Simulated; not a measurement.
**The ZnS/CdS superlattice along [001]: levels across the interface**

Wanted: how the levels line up in the ZnS/CdS superlattice along [001]. Spin–orbit coupling is left out of the bands unless a step names it.

Program: an electronic-structure code. Level of theory: DFT, LDA, plane-wave PAW, scalar-relativistic; PAW set soft_1. Results are calculated unless marked as measured.

This is a report of a sequence of runs, with most program output left out.

## 1. Starting point

The cell holds 16 atoms: 4 Zn, 8 S and 4 Cd. Cell: a = 3.821 Å, b = 3.821 Å, c = 23.418 Å, α = 90.0°, β = 90.0°, γ = 90.0°. It derives from ZnS and CdS. How the cell was made: superlattice; lower half ZnS; upper half CdS; 8 atomic planes a side; in-plane lattice 5.404 Å as the cubic edge; in-plane lattice (Å): 5.404. The structure's axis is c.

## 2. Relaxation

Atoms near a foreign or missing neighbour move off the ideal sites, so they are relaxed first.

input.yaml

```yaml
crystal:
  lattice:
    - [3.8212050455, 0.0, 0.0]
    - [0.0, 3.8212050455, 0.0]
    - [0.0, 0.0, 23.4178]
  atoms:
    - { symbol: Zn, position: [0.0, 0.0, 0.0] }
    - { symbol: S, position: [0.5, 0.0, 0.057691158] }
    - { symbol: Zn, position: [0.5, 0.5, 0.115382316] }
    - { symbol: S, position: [0.0, 0.5, 0.173073474] }
    - { symbol: Zn, position: [0.0, 0.0, 0.230764632] }
    - { symbol: S, position: [0.5, 0.0, 0.28845579] }
    - { symbol: Zn, position: [0.5, 0.5, 0.346146948] }
    - { symbol: S, position: [0.0, 0.5, 0.4038381061] }
    - { symbol: Cd, position: [0.0, 0.0, 0.4615292641] }
    - { symbol: S, position: [0.5, 0.0, 0.5288381061] }
    - { symbol: Cd, position: [0.5, 0.5, 0.596146948] }
    - { symbol: S, position: [0.0, 0.5, 0.66345579] }
    - { symbol: Cd, position: [0.0, 0.0, 0.730764632] }
    - { symbol: S, position: [0.5, 0.0, 0.798073474] }
    - { symbol: Cd, position: [0.5, 0.5, 0.865382316] }
    - { symbol: S, position: [0.0, 0.5, 0.932691158] }
kpoints:
  mp_grid: { grid: [6, 6, 1] }
scf:
  occupations: { method: fermi_dirac, width: 0.02 }
  n_extra_bands: 16
hamiltonian:
  xc: lda
  pseudopotentials: { kind: paw, paw: { folder: soft_1 }, xc_functional: pbe }
output:
  forces: true
relax:
  f_tol: 0.03
  max_steps: 40
  cell: { fix: [a, b, angles] }
```

Command:

```sh
$ dft run input.yaml --threads 4 --pin off --max-ram 11264MiB --backend cpu --events-out ev --progress --plain --runs-dir out
```

Wall time 33 s (4 threads of Intel Xeon Platinum 8488C (Sapphire Rapids), shared host); peak memory 1.2 GiB.

The steps of the relaxation:

| step | energy less that of the first step (eV) | largest force component (eV/Å) | pressure (GPa) | volume (Å³) |
| --- | --- | --- | --- | --- |
| 1 | 0.0000 | 1.8138 | -0.72 | 341.94 |
| 2 | -0.4499 | 0.5384 | 0.26 | 335.81 |
| 3 | -0.4867 | 0.0196 | 0.76 | 333.53 |
| 4* | -0.4846 | 0.0196 | 0.76 | 333.53 |

Relaxation steps marked * repeat the geometry before them on a plane-wave basis chosen anew for their cell, so energy and pressure can jump there.

The run keeps the 4 symmetry operations that it works with, so distortions that break them were not tested.

| cell as run | before | after | change |
| --- | --- | --- | --- |
| a (Å) | 3.821 | 3.821 | +0.0 % |
| b (Å) | 3.821 | 3.821 | +0.0 % |
| c (Å) | 23.418 | 22.842 | -2.5 % |
| volume (Å³/atom) | 21.37 | 20.85 | -2.5 % |

The atoms that moved most (Å, as changes of fractional coordinates times the final cell):

| atom | dx | dy | dz | length |
| --- | --- | --- | --- | --- |
| S8 | 0.000 | 0.000 | -0.216 | 0.216 |
| S16 | 0.000 | 0.000 | 0.216 | 0.216 |
| Zn7 | 0.000 | 0.000 | -0.181 | 0.181 |
| Cd15 | 0.000 | 0.000 | 0.181 | 0.181 |
| S14 | 0.000 | 0.000 | 0.157 | 0.157 |
| S6 | 0.000 | 0.000 | -0.156 | 0.156 |
| Cd13 | 0.000 | 0.000 | 0.132 | 0.132 |
| Zn5 | 0.000 | 0.000 | -0.132 | 0.132 |

The relaxed structure:

```cif
data_structure
_symmetry_space_group_name_H-M 'P 1'
_symmetry_Int_Tables_number 1
_cell_length_a 3.8212
_cell_length_b 3.8212
_cell_length_c 22.8422
_cell_angle_alpha 90.000
_cell_angle_beta 90.000
_cell_angle_gamma 90.000
_cell_volume 333.53
loop_
_atom_site_label
_atom_site_type_symbol
_atom_site_fract_x
_atom_site_fract_y
_atom_site_fract_z
_atom_site_occupancy
Zn1 Zn 0.00000 0.00000 0.99840 1
S2 S 0.50000 0.00000 0.05511 1
Zn3 Zn 0.50000 0.50000 0.11174 1
S4 S 0.00000 0.50000 0.16839 1
Zn5 Zn 0.00000 0.00000 0.22500 1
S6 S 0.50000 0.00000 0.28161 1
Zn7 Zn 0.50000 0.50000 0.33821 1
S8 S 0.00000 0.50000 0.39438 1
Cd9 Cd 0.00000 0.00000 0.46311 1
S10 S 0.50000 0.00000 0.53140 1
Cd11 Cd 0.50000 0.50000 0.59975 1
S12 S 0.00000 0.50000 0.66817 1
Cd13 Cd 0.00000 0.00000 0.73654 1
S14 S 0.50000 0.00000 0.80496 1
Cd15 Cd 0.50000 0.50000 0.87331 1
S16 S 0.00000 0.50000 0.94214 1
```

Numbers from this step:

```yaml
free_energy: -52424.2691 eV
fermi_energy: 7.785 eV
gap_by_band_count: 1.239 eV
symmetry_operations: 4
pressure: 0.7609 GPa
```

The relaxation ends with a largest force component of 0.020 eV/Å.

## 3. Layer-resolved bands, DOS and potential

The main run: states along the in-plane path, weighed by the side they lie on, with the projected DOS and the planar potential.

input.yaml

```yaml
crystal:
  lattice:
    - [3.8212050455, 0.0, 0.0]
    - [0.0, 3.8212050455, 0.0]
    - [0.0, 0.0, 22.8421976383]
  atoms:
    - { symbol: Zn, position: [0.0, 0.0, -0.0015954513] }
    - { symbol: S, position: [0.5, 0.0, 0.0551119163] }
    - { symbol: Zn, position: [0.5, 0.5, 0.1117368133] }
    - { symbol: S, position: [0.0, 0.5, 0.1683899914] }
    - { symbol: Zn, position: [0.0, 0.0, 0.2249957742] }
    - { symbol: S, position: [0.5, 0.0, 0.2816081438] }
    - { symbol: Zn, position: [0.5, 0.5, 0.338209412] }
    - { symbol: S, position: [0.0, 0.5, 0.3943814315] }
    - { symbol: Cd, position: [0.0, 0.0, 0.4631097996] }
    - { symbol: S, position: [0.5, 0.0, 0.5313960619] }
    - { symbol: Cd, position: [0.5, 0.5, 0.5997543619] }
    - { symbol: S, position: [0.0, 0.5, 0.6681713758] }
    - { symbol: Cd, position: [0.0, 0.0, 0.7365447619] }
    - { symbol: S, position: [0.5, 0.0, 0.8049627186] }
    - { symbol: Cd, position: [0.5, 0.5, 0.8733141495] }
    - { symbol: S, position: [0.0, 0.5, 0.9421428521] }
kpoints:
  mp_grid: { grid: [6, 6, 1] }
scf:
  occupations: { method: fermi_dirac, width: 0.02 }
  n_extra_bands: 18
hamiltonian:
  xc: lda
  pseudopotentials: { kind: paw, paw: { folder: soft_1 }, xc_functional: pbe }
output:
  forces: true
  stress: true
  write_potential: true
  volumetric_format: []
  dos:
    projected: true
    de: 0.05
    e_range: [-30, 12]
    nscf_kmesh: { grid: [10, 10, 2] }
    method: { smearing: { sigma: 0.1, scheme: gaussian } }
  eigenstates:
    kpoints:
      - [0.5, 0.5, 0.0]
      - [0.46428571, 0.46428571, 0.0]
      - [0.42857143, 0.42857143, 0.0]
      - [0.39285714, 0.39285714, 0.0]
      - [0.35714286, 0.35714286, 0.0]
      - [0.32142857, 0.32142857, 0.0]
      # [... 26 more points ...]
      - [0.5, 0.4, 0.0]
      - [0.5, 0.45, 0.0]
    e_range: [-8.0, 6.0]
    unfold:
      supercell_matrix: [[1, 0, 0], [0, 1, 0], [0, 0, 1]]
      layers: { axis: 3, edges: [0.11307, 0.29076, 0.60346, 0.79076] }
```

Elapsed: 85 s, on 4 threads; peak memory 2 GiB.

Numbers from this step:

```yaml
pressure: 0.7610 GPa
gap_on_the_k_mesh: 1.239 eV
zero_of_energy: valence-band maximum
share_of_occupied_states_in_no_projected_shell: 0.0115 of the occupied states in the window
```

A(k,E), total over k along the path and E. Zero: valence-band maximum.

Values in eV⁻¹, 12 rows by 16 columns, each cell a mean:
```
 2.6  3.1  4.0  5.1  5.2  3.7  3.6  3.7  4.7  4.2  4.0  4.9  5.4  3.9  2.6  2.6
 4.7  5.3  5.9  5.6  5.6  4.4  3.4  3.7  3.0  2.3  2.0  2.1  3.6  5.1  5.2  4.7
 5.3  5.0  3.6  2.5  2.4  3.9  4.6  4.3  3.7  3.6  3.5  3.5  3.7  4.0  5.2  5.3
 1.2  0.7  0.4  0.4  1.1  1.9  2.3  2.1  1.9  1.7  1.7  1.6  0.7  0.4  0.7  1.2
 0.3  0.3  0.2  0.3  0.3  0.8  1.2  1.0  0.5  0.4  0.4  0.4  0.3  0.2  0.2  0.3
 0.3  0.3  0.3  0.5  1.2  2.5  3.5  2.9  2.1  1.5  1.1  0.9  0.5  0.3  0.3  0.3
 0.5  0.7  2.1  4.5  5.8  6.2  6.5  6.4  6.4  6.9  7.2  7.0  5.0  1.8  0.7  0.5
 6.3  7.5  6.9  5.9  6.2  6.1  5.5  5.8  5.3  4.1  4.1  4.4  6.6  8.6  7.6  6.3
 7.1  5.8  5.8  5.4  4.2  3.1  2.6  2.8  3.3  3.3  2.2  2.0  2.1  3.6  5.6  7.1
 4.4  4.9  4.5  3.8  3.0  2.3  2.2  2.3  3.0  3.4  3.6  3.9  4.3  4.7  4.8  4.4
 6.5  5.5  4.4  3.6  3.2  2.9  2.9  2.9  3.2  4.3  5.3  5.4  5.2  5.1  5.6  6.5
13.8 14.0 13.8 13.5 13.3 13.1 13.1 13.1 13.2 13.3 13.9 14.1 14.2 14.2 14.1 13.8
```
Columns: k along the path (Å⁻¹) from 0 to 2.81; rows upwards: E (eV) from -7.07 to 6.33.

A(k,E), ZnS middle over k along the path and E. Zero: valence-band maximum.

Ten even steps from '_' (0.04 eV⁻¹) to '@' (5.68 eV⁻¹), each cell a mean:
```
______..............____..........................::::::..____________
........______..::::....____________....____________......::::........
..........::::::::::::..__________....______________..................
........::..........::::::......::..______......______....::..........
........____________......::::::......::::............______..........
________________________............__________________________________
______________________________________________________________________
______________________________________________________________________
______________________________________________________________________
______________________________________________________________________
______________________..............__________________________________
________________........::......::....::::..........__________________
__________..::............::::::..::....::::------==--::....__________
____..::::::::........::::......::..................::--::::::::..____
--==--::..........::::::::::::::::::::......__________..::--::::--==--
--::::::..::::::::::......................________________..::::::::--
______..............________________..____..__________________________
______....................______..........__....................______
------::::::........________________......::..........::::::::--------
------::::::::::........................::::::--------::::::::::------
@@@@@@@@@@@@@@%%%%%%%%%%%%%%%%%%%%%%%%%%%%@@@@@@@@@@@@@@@@@@@@@@@@@@@@
++++++++********############################****************++++++++++
```
Columns: k along the path (Å⁻¹) from 0 to 2.81; rows upwards: E (eV) from -7.07 to 6.33.

A(k,E), CdS middle over k along the path and E. Zero: valence-band maximum.

Values in eV⁻¹, 12 rows by 16 columns, each cell a mean:
```
0.33 0.44 0.67 0.96 1.12 0.79 0.64 0.73 0.91 0.84 0.87 0.96 0.87 0.56 0.33 0.33
0.83 0.97 0.97 0.83 0.73 0.64 0.61 0.59 0.53 0.48 0.31 0.27 0.48 0.81 0.96 0.83
1.07 1.04 0.86 0.64 0.39 0.46 0.55 0.51 0.39 0.38 0.46 0.53 0.73 0.93 1.07 1.07
0.27 0.15 0.09 0.09 0.29 0.36 0.33 0.34 0.42 0.42 0.42 0.39 0.18 0.09 0.14 0.27
0.05 0.05 0.04 0.04 0.06 0.18 0.29 0.24 0.10 0.07 0.07 0.07 0.05 0.04 0.04 0.05
0.04 0.05 0.06 0.08 0.17 0.44 0.67 0.54 0.40 0.34 0.27 0.20 0.09 0.06 0.05 0.04
0.10 0.13 0.36 0.77 1.06 1.14 1.16 1.17 1.17 1.17 1.10 1.08 0.97 0.32 0.13 0.10
1.25 1.37 1.30 1.20 1.16 0.98 0.75 0.85 0.79 0.57 0.67 0.72 0.94 1.55 1.44 1.25
1.04 0.95 0.94 0.71 0.47 0.34 0.31 0.33 0.48 0.58 0.40 0.36 0.37 0.47 0.80 1.04
0.97 0.90 0.72 0.57 0.42 0.34 0.33 0.33 0.43 0.62 0.75 0.83 0.90 0.97 0.99 0.98
0.14 0.13 0.13 0.13 0.15 0.16 0.17 0.17 0.17 0.21 0.33 0.35 0.27 0.18 0.14 0.14
0.94 0.83 0.58 0.32 0.17 0.05 0.05 0.05 0.12 0.22 0.39 0.48 0.57 0.72 0.87 0.94
```
Columns: k along the path (Å⁻¹) from 0 to 2.81; rows upwards: E (eV) from -7.07 to 6.33.

Peaks of A(k,E) at the labelled points: for each region the eleven nearest the zero at most, each over 6 % of that point's highest, and the highest may be left out; weight and spread sum the levels within three half widths or 0.3 eV, so near peaks share levels. Peaks of the spectral function, the first 40 of 87 rows:

| point | weight on | E (eV) | A (1/eV) | weight near the peak | rms spread of levels (eV) |
| --- | --- | --- | --- | --- | --- |
| M | total | -6.37 | 19.18 | 23 | 0.31 |
| M | total | -5.07 | 7.689 | 4 | 0.029 |
| M | total | -4.13 | 7.437 | 4 | 0.008 |
| M | total | -2.65 | 16.99 | 16 | 0.201 |
| M | total | 2.97 | 3.948 | 2 | 0.002 |
| M | total | 3.79 | 10.28 | 8 | 0.259 |
| M | total | 4.45 | 6.495 | 4 | 0.089 |
| M | total | 5.19 | 4.351 | 4 | 0.243 |
| M | total | 5.65 | 4.058 | 4 | 0.243 |
| M | ZnS middle | -6.35 | 6.677 | 7.371 | 0.281 |
| M | ZnS middle | -5.07 | 2.828 | 1.563 | 0.023 |
| M | ZnS middle | -2.93 | 3.032 | 3.151 | 0.228 |
| M | ZnS middle | 2.97 | 0.55 | 0.264 | 0.002 |
| M | ZnS middle | 3.79 | 1.677 | 1.127 | 0.203 |
| M | ZnS middle | 4.53 | 1.195 | 0.68 | 0.075 |
| M | ZnS middle | 5.19 | 1.053 | 1.077 | 0.244 |
| M | ZnS middle | 5.65 | 1.099 | 1.077 | 0.244 |
| M | CdS middle | -6.87 | 2.251 | 1.445 | 0.041 |
| M | CdS middle | -4.13 | 2.184 | 1.323 | 0.006 |
| M | CdS middle | -2.61 | 3.386 | 2.701 | 0.14 |
| M | CdS middle | 2.97 | 0.882 | 0.465 | 0.002 |
| M | CdS middle | 3.79 | 2.035 | 1.764 | 0.278 |
| M | CdS middle | 4.39 | 1.361 | 1.439 | 0.317 |
| M | CdS middle | 5.17 | 0.603 | 0.431 | 0.238 |
| M | CdS middle | 5.65 | 0.399 | 0.431 | 0.238 |
| Γ | total | -4.25 | 3.793 | 2 | 0.013 |
| Γ | total | -2.87 | 4.605 | 4 | 0.192 |
| Γ | total | -2.51 | 5.17 | 6 | 0.326 |
| Γ | total | -2.09 | 5.614 | 6 | 0.311 |
| Γ | total | -1.73 | 6.216 | 10 | 0.342 |
| Γ | total | -1.31 | 9.353 | 8 | 0.22 |
| Γ | total | -0.41 | 8.509 | 7 | 0.192 |
| Γ | total | 1.25 | 2.106 | 1 | 0 |
| Γ | total | 2.55 | 3.319 | 3 | 0.256 |
| Γ | total | 3.63 | 5.421 | 6 | 0.243 |
| Γ | total | 3.95 | 6.051 | 7 | 0.351 |
| Γ | ZnS middle | -4.99 | 0.483 | 0.118 | 0 |
| Γ | ZnS middle | -4.25 | 0.802 | 0.4 | 0.011 |
| Γ | ZnS middle | -2.51 | 1.944 | 1.716 | 0.259 |
| Γ | ZnS middle | -1.31 | 1.683 | 1.281 | 0.196 |

The DOS has structure finer than the step of the table below, so its rows give means over 1 eV, whole bins alone (the curve runs from -15.2 to 5.81 eV). Peaks (eV: height): total -8.0: 56.5, -7.6: 62.9, -6.6: 60.4, -6.2: 62.7; S 3p -6.6: 4.88, -4.9: 6.44, -1.9: 14.2, -1.5: 13.4; Zn 3d -6.6: 54.4, -6.2: 60.7; Cd 4d -8.0: 51.6, -7.6: 61.0; S 3s -12.3: 27.3.

* holds the states left over by the projection beside any projected weight of its own, shared among the starred shells. The DOS by E, zero at the valence-band maximum; means over each step; 7 of 9 lines; values in states/eV/cell:

| E (eV) | total | S 3p | Zn 3d | Cd 4d | S 3s | Cd 5s | Zn 4s |
| --- | --- | --- | --- | --- | --- | --- | --- |
| -14 | 0.0221 | 7.2e-5 | 6.1e-5 | 0 | 0.0138 | 3.5e-4 | 0.00766 |
| -13 | 5.88 | 0.0385 | 0.110 | 0.148 | 4.41 | 0.453 | 0.700 |
| -12 | 10.1 | 0.0269 | 0.311 | 0.596 | 8.56 | 0.331 | 0.223 |
| -11 | 0 | 0 | 0 | 0 | 0 | 0 | 0 |
| -10 | 0 | 0 | 0 | 0 | 0 | 0 | 0 |
| -9 | 0 | 0 | 0 | 0 | 0 | 0 | 0 |
| -8 | 33.0 | 1.63 | 0.180 | 30.8 | 0.0948 | 0.137 | 0.0438 |
| -7 | 22.6 | 1.56 | 13.9 | 6.35 | 0.364 | 0.117 | 0.196 |
| -6 | 24.5 | 0.783 | 22.9 | 0.237 | 0.251 | 0.0596 | 0.219 |
| -5 | 7.06 | 4.25 | 0.688 | 0.142 | 0.241 | 0.652 | 0.994 |
| -4 | 5.81 | 3.44 | 0.415 | 0.281 | 0.379 | 0.928 | 0.263 |
| -3 | 8.95 | 7.17 | 0.441 | 0.296 | 0.263 | 0.247 | 0.163 |
| -2 | 13.8 | 11.8 | 0.466 | 0.480 | 0.149 | 0.141 | 0.0998 |
| -1 | 10.8 | 9.49 | 0.349 | 0.435 | 0.0608 | 0.0551 | 0.0318 |
| 0 | 1.53 | 1.37 | 0.0448 | 0.0766 | 0.00402 | 0.00389 | 0.00135 |
| 1 | 0.0165 | 0.00178 | 0 | 0 | 0.00506 | 0.00781 | 0.00154 |
| 2 | 0.329 | 0.0732 | 5.0e-4 | 0.00156 | 0.0723 | 0.142 | 0.0269 |
| 3 | 3.71 | 0.622 | 0.00446 | 0.00843 | 0.351 | 1.07 | 0.392 |
| 4 | 10.1 | 1.63 | 0.0168 | 0.0194 | 0.441 | 1.66 | 1.59 |
| 5 | 8.79 | 1.34 | 0.0119 | 0.0144 | 0.128 | 0.922 | 1.11 |

This run's widths, added to any smearing of the DOS itself: Gaussian 0.35 eV, Lorentzian 0.2 eV plus 0.08 an eV of depth. Intensity against binding energy, zero at the valence-band maximum; values in % of the maximum within 13 eV:

| binding energy (eV) | 21.2 eV | 150 eV | 1486.7 eV | 5414.7 eV | 9251.7 eV |
| --- | --- | --- | --- | --- | --- |
| -1.0 | 1.78 | 0.567 | 0.677 | 0.654 | 0.745 |
| -0.5 | 2.86 | 0.773 | 0.894 | 0.854 | 0.965 |
| 0.0 | 8.84 | 1.70 | 1.87 | 1.72 | 1.88 |
| 0.5 | 27.3 | 4.51 | 4.70 | 4.28 | 4.64 |
| 1.0 | 45.8 | 7.45 | 7.48 | 6.83 | 7.48 |
| 1.5 | 55.3 | 9.07 | 9.02 | 8.42 | 9.45 |
| 2.0 | 54.5 | 9.23 | 9.19 | 8.92 | 10.4 |
| 2.5 | 47.4 | 8.63 | 8.57 | 8.67 | 10.6 |
| 3.0 | 35.5 | 7.51 | 7.50 | 8.00 | 10.3 |
| 3.5 | 22.9 | 6.35 | 6.64 | 7.78 | 10.8 |
| 4.0 | 22.1 | 7.42 | 7.82 | 9.90 | 14.7 |
| 4.5 | 26.2 | 10.3 | 9.87 | 12.2 | 18.2 |
| 5.0 | 25.8 | 14.3 | 11.9 | 12.4 | 17.1 |
| 5.5 | 23.8 | 26.0 | 17.7 | 13.2 | 14.5 |
| 6.0 | 43.5 | 71.7 | 41.7 | 25.1 | 23.5 |
| 6.5 | 63.9 | 97.3 | 61.5 | 38.4 | 35.4 |
| 7.0 | 63.1 | 49.4 | 61.8 | 52.1 | 51.3 |
| 7.5 | 91.1 | 22.6 | 91.3 | 90.0 | 90.1 |
| 8.0 | 88.1 | 14.1 | 87.4 | 87.9 | 87.9 |
| 8.5 | 38.7 | 7.20 | 38.2 | 38.5 | 38.8 |
| 9.0 | 15.8 | 4.00 | 15.8 | 16.1 | 16.6 |
| 9.5 | 8.35 | 2.68 | 8.63 | 9.15 | 10.0 |
| 10.0 | 5.22 | 2.05 | 5.81 | 6.73 | 7.97 |
| 10.5 | 3.59 | 1.77 | 4.69 | 6.27 | 8.21 |
| 11.0 | 2.64 | 1.80 | 4.71 | 7.61 | 11.0 |
| 11.5 | - | 2.38 | 6.40 | 12.4 | 19.1 |
| 12.0 | - | 3.94 | 11.0 | 23.7 | 37.8 |
| 12.5 | - | 4.73 | 13.4 | 30.2 | 48.9 |
| 13.0 | - | 3.18 | 8.98 | 20.3 | 33.0 |
| 13.5 | - | 1.78 | 4.87 | 10.7 | 17.2 |
| 14.0 | - | 1.07 | 2.80 | 5.76 | 9.13 |
| 14.5 | - | 0.734 | 1.83 | 3.53 | 5.48 |
| 15.0 | - | 0.553 | 1.33 | 2.41 | 3.67 |

Maxima picked by a test of local sharpness, so broad peaks and shoulders can be missing; peaks within 0.45 eV of a curve's cut are left out. Valence peaks, by row:

| photon energy (eV) | binding energy (eV) | height (% of the maximum within 13 eV) | main shell | its share (%) |
| --- | --- | --- | --- | --- |
| 21.2 | 7.719 | 100 | Cd 4d | 89.3 |
| 21.2 | 6.569 | 64.2 | Zn 3d | 58.81 |
| 21.2 | 4.769 | 26.98 | S 3p | 73.53 |
| 21.2 | 1.719 | 55.77 | S 3p | 92.91 |
| 150 | 12.37 | 4.812 | S 3s | 66.5 |
| 150 | 6.369 | 100 | Zn 3d | 97.86 |
| 1487 | 12.42 | 13.66 | S 3s | 73.29 |
| 1487 | 7.719 | 100 | Cd 4d | 93.71 |
| 1487 | 6.569 | 61.67 | Zn 3d | 67.32 |
| 5415 | 12.42 | 30.6 | S 3s | 83.78 |
| 5415 | 7.719 | 100 | Cd 4d | 95.44 |
| 5415 | 4.819 | 12.68 | Cd 4d | 27.01 |
| 9252 | 12.42 | 49.42 | S 3s | 85.3 |
| 9252 | 7.719 | 100 | Cd 4d | 94.39 |
| 9252 | 4.669 | 18.45 | Cd 5s | 33.06 |

(Part 1 of 2 ends here.)

[Logs are printed without paths, hosts, clocks, repeated set-up lines and the standing remarks that a program may print on its own settings, such as how far it seeks lower states.]

[Hosts, paths, dates, database ids (printed as entryN), source tags and the programs' standing remarks are cut or masked in the printed files.]

[Maps of the electrostatic potential energy from the program leave out the sawtooth potential of an applied field or a dipole correction, so their vacuum need not be flat; work functions include it.]
